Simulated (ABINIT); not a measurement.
## A GW chain in ABINIT: MoSe2 (P6_3/mmc)

Aim: the G0W0 gap of MoSe2 (P6_3/mmc) on PBE, step by step.

Method: PBE and many-body steps on it, plane waves, in ABINIT 10.8.3.

The database entry behind the starting cell has ideal inner coordinates that were not refined, so it need not match the best structure at ambient conditions.

## Step 1: Starting point

Symmetry: P6_3/mmc, No. 194, hexagonal system. Conventional cell: a = 3.288 Å, b = 3.288 Å, c = 12.900 Å, α = 90.00°, β = 90.00°, γ = 120.00°. Nearest to Mo lie 6 Se at 2.49 Å. Nearest to Se lie 3 Mo at 2.49 Å. Farther neighbours and most contacts between anions are not listed.

The cell and positions come from the Crystallography Open Database and are kept as given unless a step says otherwise.

## Step 2: Ground state

This step: ABINIT 10.8.3; DFT, PBE, plane waves, norm-conserving pseudopotentials.

The ground-state density comes first.

run.abi reads:

```
acell 3*1.0 Angstrom
rprim 
  3.287999999975 0.000000000006 0.000000000000
  -1.643999999993 2.847491527619 0.000000000000
  0.000000000000 0.000000000000 12.900000000000
ntypat 2
znucl 42 34
natom 6
typat 1 1 2 2 2 2
xred 
  0.333333333333 0.666666666667 0.250000000000
  0.666666666667 0.333333333333 0.750000000000
  0.333333333333 0.666666666667 0.625000000000
  0.666666666667 0.333333333333 0.125000000000
  0.333333333333 0.666666666667 0.875000000000
  0.666666666667 0.333333333333 0.375000000000
pp_dirpath "pseudos"
pseudos "Mo.upf, Se.upf"
ecut 48
ngkpt 6 6 2
nshiftk 1
shiftk 0 0 0
kptopt 1
chksymbreak 0
nband 69
occopt 1
tolvrs 1e-08
nstep 60
prtwf 0
optforces 0
optstress 0
indata_prefix "in"
outdata_prefix "out"
tmpdata_prefix "tmp"
```

On the command line:

```
$ OMP_NUM_THREADS=1 mpirun -n 8 abinit run.abi > log
```

Numbers of over 12 decimals in the logs are rounded to 6 here.

The program printed:

```text
.Version 10.8.3 of ABINIT. v10.8.2 released Aug 2026.

 Symmetries : space group P6_3/m m c (#194); Bravais hP (primitive hexag.)
================================================================================
 Values of the parameters that define the memory need of the present run
     intxc =       0    ionmov =       0      iscf =       7    lmnmax =       6
     lnmax =       6     mgfft =     160  mpssoang =       3    mqgrid =    7603
     natom =       6  nloc_mem =       1    nspden =       1   nspinor =       1
    nsppol =       1      nsym =      24    n1xccc =    2501    ntypat =       2
    occopt =       1   xclevel =       2
-    mband =          69        mffmem =           1         mkmem =           2
       mpw =       12975          nfft =      256000          nkpt =          14
================================================================================
  Rough estimation (10% accuracy) of disk space for files :
================================================================================

--------------------------------------------------------------------------------
------------- Echo of variables that govern the present computation ------------
--------------------------------------------------------------------------------
 -outvars: echo values of preprocessed input variables --------
            acell      1.8897261259E+00  1.8897261259E+00  1.8897261259E+00 Bohr

      chksymbreak           0
             ecut      4.80000000E+01 Hartree
-          fftalg         312

              ixc     -101130
              kpt      0.00000000E+00  0.00000000E+00  0.00000000E+00
                       1.66666667E-01  0.00000000E+00  0.00000000E+00
                       3.33333333E-01  0.00000000E+00  0.00000000E+00
                       5.00000000E-01  0.00000000E+00  0.00000000E+00
                       1.66666667E-01  1.66666667E-01  0.00000000E+00
                       3.33333333E-01  1.66666667E-01  0.00000000E+00
                       3.33333333E-01  3.33333333E-01  0.00000000E+00
                       0.00000000E+00  0.00000000E+00  5.00000000E-01
                       1.66666667E-01  0.00000000E+00  5.00000000E-01
                       3.33333333E-01  0.00000000E+00  5.00000000E-01
                       5.00000000E-01  0.00000000E+00  5.00000000E-01
[...]
kptrlatt        6    0    0      0    6    0      0    0    2
          kptrlen      3.72805170E+01
P           mkmem           2
            natom           6
            nband          69
            ngfft          40      40     160
             nkpt          14
            nstep          60
             nsym          24
           ntypat           2
              occ      2.000000  2.000000  2.000000  2.000000  2.000000  2.000000
                       2.000000  2.000000  2.000000  2.000000  2.000000  2.000000
                       2.000000  2.000000  2.000000  2.000000  2.000000  2.000000
                       2.000000  2.000000  2.000000  2.000000  2.000000  2.000000
                       2.000000  2.000000  2.000000  2.000000  2.000000  2.000000
                       2.000000  2.000000  2.000000  2.000000  2.000000  2.000000
                       2.000000  2.000000  2.000000  2.000000  2.000000  2.000000
                       2.000000  2.000000  2.000000  2.000000  2.000000  2.000000
                       2.000000  2.000000  2.000000  2.000000  2.000000  2.000000
                       2.000000  2.000000  2.000000  2.000000  2.000000  2.000000
                       2.000000  2.000000  0.000000  0.000000  0.000000  0.000000
[...]
optforces           0
        optstress           0
            prtwf           0
            rprim      3.2880000000E+00  6.0000000000E-12  0.0000000000E+00
[...]
spgroup         194

           tolvrs      1.00000000E-08

             xred      3.3333333333E-01  6.6666666667E-01  2.5000000000E-01
[...]
znucl       42.00000   34.00000

================================================================================

 chkinp: Checking input parameters for consistency.

================================================================================
== DATASET  1 ==================================================================
-   mpi_nproc: 8, omp_nthreads: 1 (-1 if OMP is not activated)

--- !DatasetInfo
iteration_state: {dtset: 1, }
dimensions: {natom: 6, nkpt: 14, mband: 69, nsppol: 1, nspinor: 1, nspden: 1, mpw: 12975, }
cutoff_energies: {ecut:  48.0, pawecutdg:  -1.0, }
electrons: {nelect:   1.24000000E+02, charge:   0.00000000E+00, occopt:   1.00000000E+00, tsmear:   1.00000000E-02, }

 Real(R)+Recip(G) space primitive vectors, cartesian coordinates (Bohr,Bohr^-1):
 R(1)=  6.2134195  0.0000000  0.0000000  G(1)=  0.1609420  0.0929199  0.0000000
 R(2)= -3.1067098  5.3809791  0.0000000  G(2)=  0.0000000  0.1858398  0.0000000
 R(3)=  0.0000000  0.0000000 24.3774670  G(3)=  0.0000000  0.0000000  0.0410215
 Unit cell volume ucvol=  8.1504307E+02 bohr^3
 Angles (23,13,12)=  9.00000000E+01  9.00000000E+01  1.20000000E+02 degrees

 getcut: wavevector=  0.0000  0.0000  0.0000  ngfft=  40  40 160
         ecut(hartree)=     48.000   => boxcut(ratio)=   2.06416

--- Pseudopotential description ------------------------------------------------
[...]
pspatm: atomic psp has been read  and splines computed

- Se Generated using ONCVPSP code by D. R. Hamann
- 34.00000  24.00000  171031                  znucl, zion, pspdat
12 -101130 2 -1 1214                          pspcod,pspxc,lmax,lloc,mmax
     nproj     2     2     2
  pspatm : epsatm=   25.39064422
         --- l  ekb(1:nproj) -->
[...]
pspatm: atomic psp has been read  and splines computed

   1.65510802E+04                                ecore*ucvol(ha*bohr**3)
--------------------------------------------------------------------------------

_setup2: Arith. and geom. avg. npw (full set) are   12945.375   12945.360

================================================================================

--- !BeginCycle
iteration_state: {dtset: 1, }
solver: {iscf: 7, nstep: 60, nline: 4, wfoptalg: 0, }
tolerances: {tolvrs: 1.00E-08, }

     iter   Etot(hartree)      deltaE(h)  residm     vres2
 ETOT  1  -1486.8635620412    -1.487E+03 1.822E+00 2.025E+03
 ETOT  2  -1493.2936455884    -6.430E+00 5.524E-02 9.342E+03
 ETOT  3  -1493.7299686256    -4.363E-01 6.495E-02 1.810E+02
 ETOT  4  -1493.7381796920    -8.211E-03 3.814E-03 1.705E+02
 ETOT  5  -1493.7440826639    -5.903E-03 1.907E-03 2.905E+01
 ETOT  6  -1493.7464029326    -2.320E-03 2.011E-03 5.223E+00
 ETOT  7  -1493.7466431633    -2.402E-04 8.863E-04 1.761E-02
 ETOT  8  -1493.7466446434    -1.480E-06 1.385E-03 5.955E-03
 ETOT  9  -1493.7466449294    -2.859E-07 6.508E-04 6.905E-04
 ETOT 10  -1493.7466450125    -8.318E-08 8.739E-04 2.458E-06
 ETOT 11  -1493.7466450130    -4.297E-10 4.130E-04 8.419E-07
 ETOT 12  -1493.7466450130    -3.001E-11 5.445E-04 2.505E-08
 ETOT 13  -1493.7466450129     1.007E-10 2.677E-04 8.338E-10

 At SCF step   13       vres2   =  8.34E-10 < tolvrs=  1.00E-08 =>converged.

--- !ResultsGS
iteration_state: {dtset: 1, }
comment   : Summary of ground state results
lattice_vectors:
- [  6.2134195,   0.0000000,   0.0000000, ]
- [ -3.1067098,   5.3809791,   0.0000000, ]
- [  0.0000000,   0.0000000,  24.3774670, ]
lattice_lengths: [   6.21342,    6.21342,   24.37747, ]
lattice_angles: [ 90.000,  90.000, 120.000, ] # degrees, (23, 13, 12)
lattice_volume:   8.1504307E+02
convergence: {deltae:  1.007E-10, res2:  8.338E-10, residm:  2.677E-04, diffor:  0.000E+00, }
etotal    :  -1.49374665E+03
entropy   :   0.00000000E+00
fermie    :   3.39518890E-01
cartesian_stress_tensor: null
pressure_GPa: null
xred      :
- [  3.3333E-01,   6.6667E-01,   2.5000E-01, Mo]
- [  6.6667E-01,   3.3333E-01,   7.5000E-01, Mo]
- [  3.3333E-01,   6.6667E-01,   6.2500E-01, Se]
- [  6.6667E-01,   3.3333E-01,   1.2500E-01, Se]
- [  3.3333E-01,   6.6667E-01,   8.7500E-01, Se]
- [  6.6667E-01,   3.3333E-01,   3.7500E-01, Se]
cartesian_forces: null
force_length_stats: {min: null, max: null, mean: null, }

 Integrated electronic density in atomic spheres:
 ------------------------------------------------
 Atom  Sphere_radius  Integrated_density
[...]
================================================================================

 ----iterations are completed or convergence reached----

 Mean square residual over all n,k,spin=   72.220E-08; max=  26.775E-05
 reduced coordinates (array xred) for    6 atoms
[...]
0.666666666667      0.333333333333      0.750000000000
       0.333333333333      0.666666666667      0.625000000000
       0.666666666667      0.333333333333      0.125000000000
       0.333333333333      0.666666666667      0.875000000000
       0.666666666667      0.333333333333      0.375000000000
 rms dE/dt=  0.0000E+00; max dE/dt=  0.0000E+00; dE/dt below (all hartree)
    1       0.000000000000      0.000000000000      0.000000000000
    2       0.000000000000      0.000000000000      0.000000000000
    3       0.000000000000      0.000000000000      0.000000000000
    4       0.000000000000      0.000000000000      0.000000000000
    5       0.000000000000      0.000000000000      0.000000000000
    6       0.000000000000      0.000000000000      0.000000000000

 cartesian coordinates (angstrom) at end:
    1     -3.67e-12     1.898328     3.225000
    2      1.644000     0.949164     9.675000
    3     -3.67e-12     1.898328     8.062500
    4      1.644000     0.949164     1.612500
    5     -3.67e-12     1.898328    11.287500
    6      1.644000     0.949164     4.837500
 length scales=  1.889726125908  1.889726125908  1.889726125908 bohr
              =  1.000000000000  1.000000000000  1.000000000000 angstroms
 prteigrs : about to open file out_EIG
 Fermi (or HOMO) energy (hartree) =   0.33952   Average Vxc (hartree)=  -0.41331
 Eigenvalues (hartree) for nkpt=  14  k points:
 kpt#   1, nband= 69, wtk=  0.01389, kpt=  0.0000  0.0000  0.0000 (reduced coord)
  -7.31439   -7.31439   -7.31439   -7.31439   -5.09091   -5.09091   -5.09091   -5.09091
  -5.09091   -5.09091   -5.09091   -5.09091   -5.08888   -5.08887   -5.08887   -5.08887
  -1.91317   -1.91317   -1.42314   -1.42314   -1.42314   -1.42314   -1.42312   -1.42312
  -1.42312   -1.42312   -1.42140   -1.42140   -1.42139   -1.42139   -1.42135   -1.42135
  -1.42134   -1.42134   -1.42072   -1.42072   -1.42060   -1.42059   -0.96432   -0.96432
  -0.95759   -0.95759   -0.95759   -0.95759   -0.21477   -0.20622   -0.17406   -0.16041
   0.09477    0.13209    0.21805    0.23185    0.23185    0.23232    0.23232    0.27096
   0.27096    0.27239    0.27239    0.29986    0.30735    0.33952    0.42825    0.42830
   0.43012    0.43014    0.43865    0.43874    0.44508
 prteigrs : prtvol=0 or 1, do not print more k-points.

--- !EnergyTerms
iteration_state     : {dtset: 1, }
comment             : Components of total free energy in Hartree
kinetic             :  6.29877999431174E+02
hartree             :  5.82293529302168E+02
xc                  : -1.36178660288598E+02
Ewald energy        : -7.00233141296774E+02
psp_core            :  2.03070005307541E+01
local_psp           : -1.56060132758109E+03
non_local_psp       : -3.29212045110531E+02
total_energy        : -1.49374664501289E+03
total_energy_eV     : -4.06469169110841E+04
band_energy         : -2.51931609052550E+02

== END DATASET(S) ==============================================================
================================================================================

 -outvars: echo values of variables after computation  --------
           etotal     -1.4937466450E+03
            nband          69
             nkpt          14
          spgroup         194
 [... the other variables as echoed above ...]

 Calculation completed.
```

Run time: 2.1 min. Hardware: 8 MPI ranks of Arm Neoverse V1, shared host; peak memory 1.2 GiB; 17 min of CPU time.

This step gave:

```yaml
total_energy: -40646.9169 eV
gap: 0.8933 eV
k_of_the_valence_top: 0, 0, 0
k_of_the_conduction_bottom: 0.3333, 0.3333, 0
least_direct_gap: 1.376 eV
```

The gap is indirect, with the least direct gap 0.48 eV higher.

## Step 3: Empty states on the mesh, 3×3×1 mesh, 225 bands

The sums over transitions need many empty states on a uniform mesh; this step solves for them.

Changes to run.abi since step 2:

```diff
@@ -19,3 +19,3 @@
 ecut 48
-ngkpt 6 6 2
+ngkpt 3 3 1
 nshiftk 1
@@ -24,9 +24,10 @@
 chksymbreak 0
-nband 69
-occopt 1
-tolvrs 1e-08
+iscf -2
+irdden 1
+istwfk *1
+nband 225
+nbdbuf 20
+tolwfr 1e-09
 nstep 60
-prtwf 0
-optforces 0
-optstress 0
+prtvol 0
 indata_prefix "in"
```

On the command line:

```
$ OMP_NUM_THREADS=2 mpirun -n 3 abinit run.abi > log
```

The program printed:

```text
.Version 10.8.3 of ABINIT. v10.8.2 released Aug 2026.

 Symmetries : space group P6_3/m m c (#194); Bravais hP (primitive hexag.)
[... echo of the input left out ...]
== DATASET  1 ==================================================================
-   mpi_nproc: 3, omp_nthreads: 2 (-1 if OMP is not activated)

--- !DatasetInfo
iteration_state: {dtset: 1, }
dimensions: {natom: 6, nkpt: 3, mband: 225, nsppol: 1, nspinor: 1, nspden: 1, mpw: 12966, }
cutoff_energies: {ecut:  48.0, pawecutdg:  -1.0, }
electrons: {nelect:   1.24000000E+02, charge:   0.00000000E+00, occopt:   1.00000000E+00, tsmear:   1.00000000E-02, }

 Real(R)+Recip(G) space primitive vectors, cartesian coordinates (Bohr,Bohr^-1):
 R(1)=  6.2134195  0.0000000  0.0000000  G(1)=  0.1609420  0.0929199  0.0000000
 R(2)= -3.1067098  5.3809791  0.0000000  G(2)=  0.0000000  0.1858398  0.0000000
 R(3)=  0.0000000  0.0000000 24.3774670  G(3)=  0.0000000  0.0000000  0.0410215
 Unit cell volume ucvol=  8.1504307E+02 bohr^3
 Angles (23,13,12)=  9.00000000E+01  9.00000000E+01  1.20000000E+02 degrees

 getcut: wavevector=  0.0000  0.0000  0.0000  ngfft=  40  40 160
         ecut(hartree)=     48.000   => boxcut(ratio)=   2.06416

--- Pseudopotential description ------------------------------------------------
- Mo Generated using ONCVPSP code by D. R. Hamann
- 42.00000  14.00000  171031                  znucl, zion, pspdat
12 -101130 2 -1 1640                          pspcod,pspxc,lmax,lloc,mmax
     nproj     2     2     2
  pspatm : epsatm=   15.95693798
         --- l  ekb(1:nproj) -->
             0   13.833287    1.350687
             1    8.015347    1.134034
             2    2.765699    0.969071
 pspatm: atomic psp has been read  and splines computed

- Se Generated using ONCVPSP code by D. R. Hamann
- 34.00000  24.00000  171031                  znucl, zion, pspdat
12 -101130 2 -1 1214                          pspcod,pspxc,lmax,lloc,mmax
     nproj     2     2     2
  pspatm : epsatm=   25.39064422
         --- l  ekb(1:nproj) -->
[...]
pspatm: atomic psp has been read  and splines computed

--------------------------------------------------------------------------------

================================================================================
 prteigrs : about to open file out_EIG
 Non-SCF case, kpt    1 (  0.00000  0.00000  0.00000), residuals and eigenvalues=
  8.85E-10  9.16E-10  9.52E-10  2.45E-10  3.27E-10  3.75E-10  3.28E-10  3.62E-10
  3.37E-10  3.06E-10  2.77E-10  2.27E-10  3.21E-10  3.06E-10  3.47E-10  2.30E-10
  1.24E-10  6.39E-10  2.86E-10  2.30E-10  2.06E-10  2.65E-10  2.67E-10  1.95E-10
[...]
1.61E-03
 -7.3144E+00 -7.3144E+00 -7.3144E+00 -7.3144E+00 -5.0909E+00 -5.0909E+00
 -5.0909E+00 -5.0909E+00 -5.0909E+00 -5.0909E+00 -5.0909E+00 -5.0909E+00
 -5.0889E+00 -5.0889E+00 -5.0889E+00 -5.0889E+00 -1.9132E+00 -1.9132E+00
[...]
2.4386E+00  2.4574E+00  2.4607E+00  2.4674E+00  2.4722E+00  2.4736E+00
  2.4736E+00  2.4943E+00  2.5118E+00  2.5119E+00  2.5123E+00  2.5151E+00
[...]
prteigrs : prtvol=0 or 1, do not print more k-points.

--- !ResultsGS
iteration_state: {dtset: 1, }
comment   : Summary of ground state results
lattice_vectors:
- [  6.2134195,   0.0000000,   0.0000000, ]
- [ -3.1067098,   5.3809791,   0.0000000, ]
- [  0.0000000,   0.0000000,  24.3774670, ]
lattice_lengths: [   6.21342,    6.21342,   24.37747, ]
lattice_angles: [ 90.000,  90.000, 120.000, ] # degrees, (23, 13, 12)
lattice_volume:   8.1504307E+02
convergence: {deltae:  0.000E+00, res2:  0.000E+00, residm:  9.997E-10, diffor:  0.000E+00, }
etotal    :  -1.49374665E+03
entropy   :   0.00000000E+00
fermie    :   3.39518890E-01
cartesian_stress_tensor: null
pressure_GPa: null
xred      :
- [  3.3333E-01,   6.6667E-01,   2.5000E-01, Mo]
- [  6.6667E-01,   3.3333E-01,   7.5000E-01, Mo]
- [  3.3333E-01,   6.6667E-01,   6.2500E-01, Se]
- [  6.6667E-01,   3.3333E-01,   1.2500E-01, Se]
- [  3.3333E-01,   6.6667E-01,   8.7500E-01, Se]
- [  6.6667E-01,   3.3333E-01,   3.7500E-01, Se]
cartesian_forces: null
force_length_stats: {min: null, max: null, mean: null, }

 Integrated electronic density in atomic spheres:
 ------------------------------------------------
 Atom  Sphere_radius  Integrated_density
[...]
================================================================================

 ----iterations are completed or convergence reached----

 Mean square residual over all n,k,spin=   41.190E-11; max=  99.971E-11
 reduced coordinates (array xred) for    6 atoms
[...]
0.333333333333      0.666666666667      0.875000000000
       0.666666666667      0.333333333333      0.375000000000

 cartesian coordinates (angstrom) at end:
    1     -3.67e-12     1.898328     3.225000
    2      1.644000     0.949164     9.675000
    3     -3.67e-12     1.898328     8.062500
    4      1.644000     0.949164     1.612500
    5     -3.67e-12     1.898328    11.287500
    6      1.644000     0.949164     4.837500
 length scales=  1.889726125908  1.889726125908  1.889726125908 bohr
              =  1.000000000000  1.000000000000  1.000000000000 angstroms
 prteigrs : about to open file out_EIG
 Eigenvalues (hartree) for nkpt=   3  k points:
 kpt#   1, nband=225, wtk=  0.11111, kpt=  0.0000  0.0000  0.0000 (reduced coord)
[...]
2.43270    2.43860    2.43860    2.45735    2.46073    2.46737    2.47219    2.47356
   2.47357    2.49433    2.51179    2.51193    2.51230    2.51511    2.51549    2.51656
   2.51939
 prteigrs : prtvol=0 or 1, do not print more k-points.

== END DATASET(S) ==============================================================
================================================================================

 -outvars: echo values of variables after computation  --------
            nband         225
             nkpt           3
          spgroup         194
 [... the other variables as echoed above ...]

 Calculation completed.
```

Wall time 1.7 min (3 MPI ranks); peak memory 0.4 GiB.

Numbers from this step:

| Quantity | Value |
| --- | --- |
| gap | 0.8933 eV |
| k of the valence top | 0, 0, 0 |
| k of the conduction bottom | 0.3333, 0.3333, 0 |
| least direct gap | 1.376 eV |
| k points computed | 3 |
| lowest point of the top converged band, above the valence top | 54.9303 eV |

On this mesh the gap is 0.893 eV.

[end of part 1 of 2]

[Paths, hosts, dates, memory and timing lines, banners, echoed tables and standing remarks are left out of the program output.]

[Logs are printed without paths, hosts, clocks, repeated set-up lines and the standing remarks that a program may print on its own settings, such as how far it seeks lower states.]

[Runs of the session that timed out or met a known fault of the program may be left out.]

[Hosts, paths, dates, database ids (printed as entryN), source tags and the programs' standing remarks are cut or masked in the printed files.]

[G0W0 gaps are taken among the corrected bands and points alone; a level outside them can change the order at an edge.]

[Where the unnamed code stands beside ABINIT at settings called matched, ABINIT's density can come from a denser mesh and the files from another edition; pairs whose starting gaps differed by over 0.03 eV were left out, so agreement reads better than it is.]
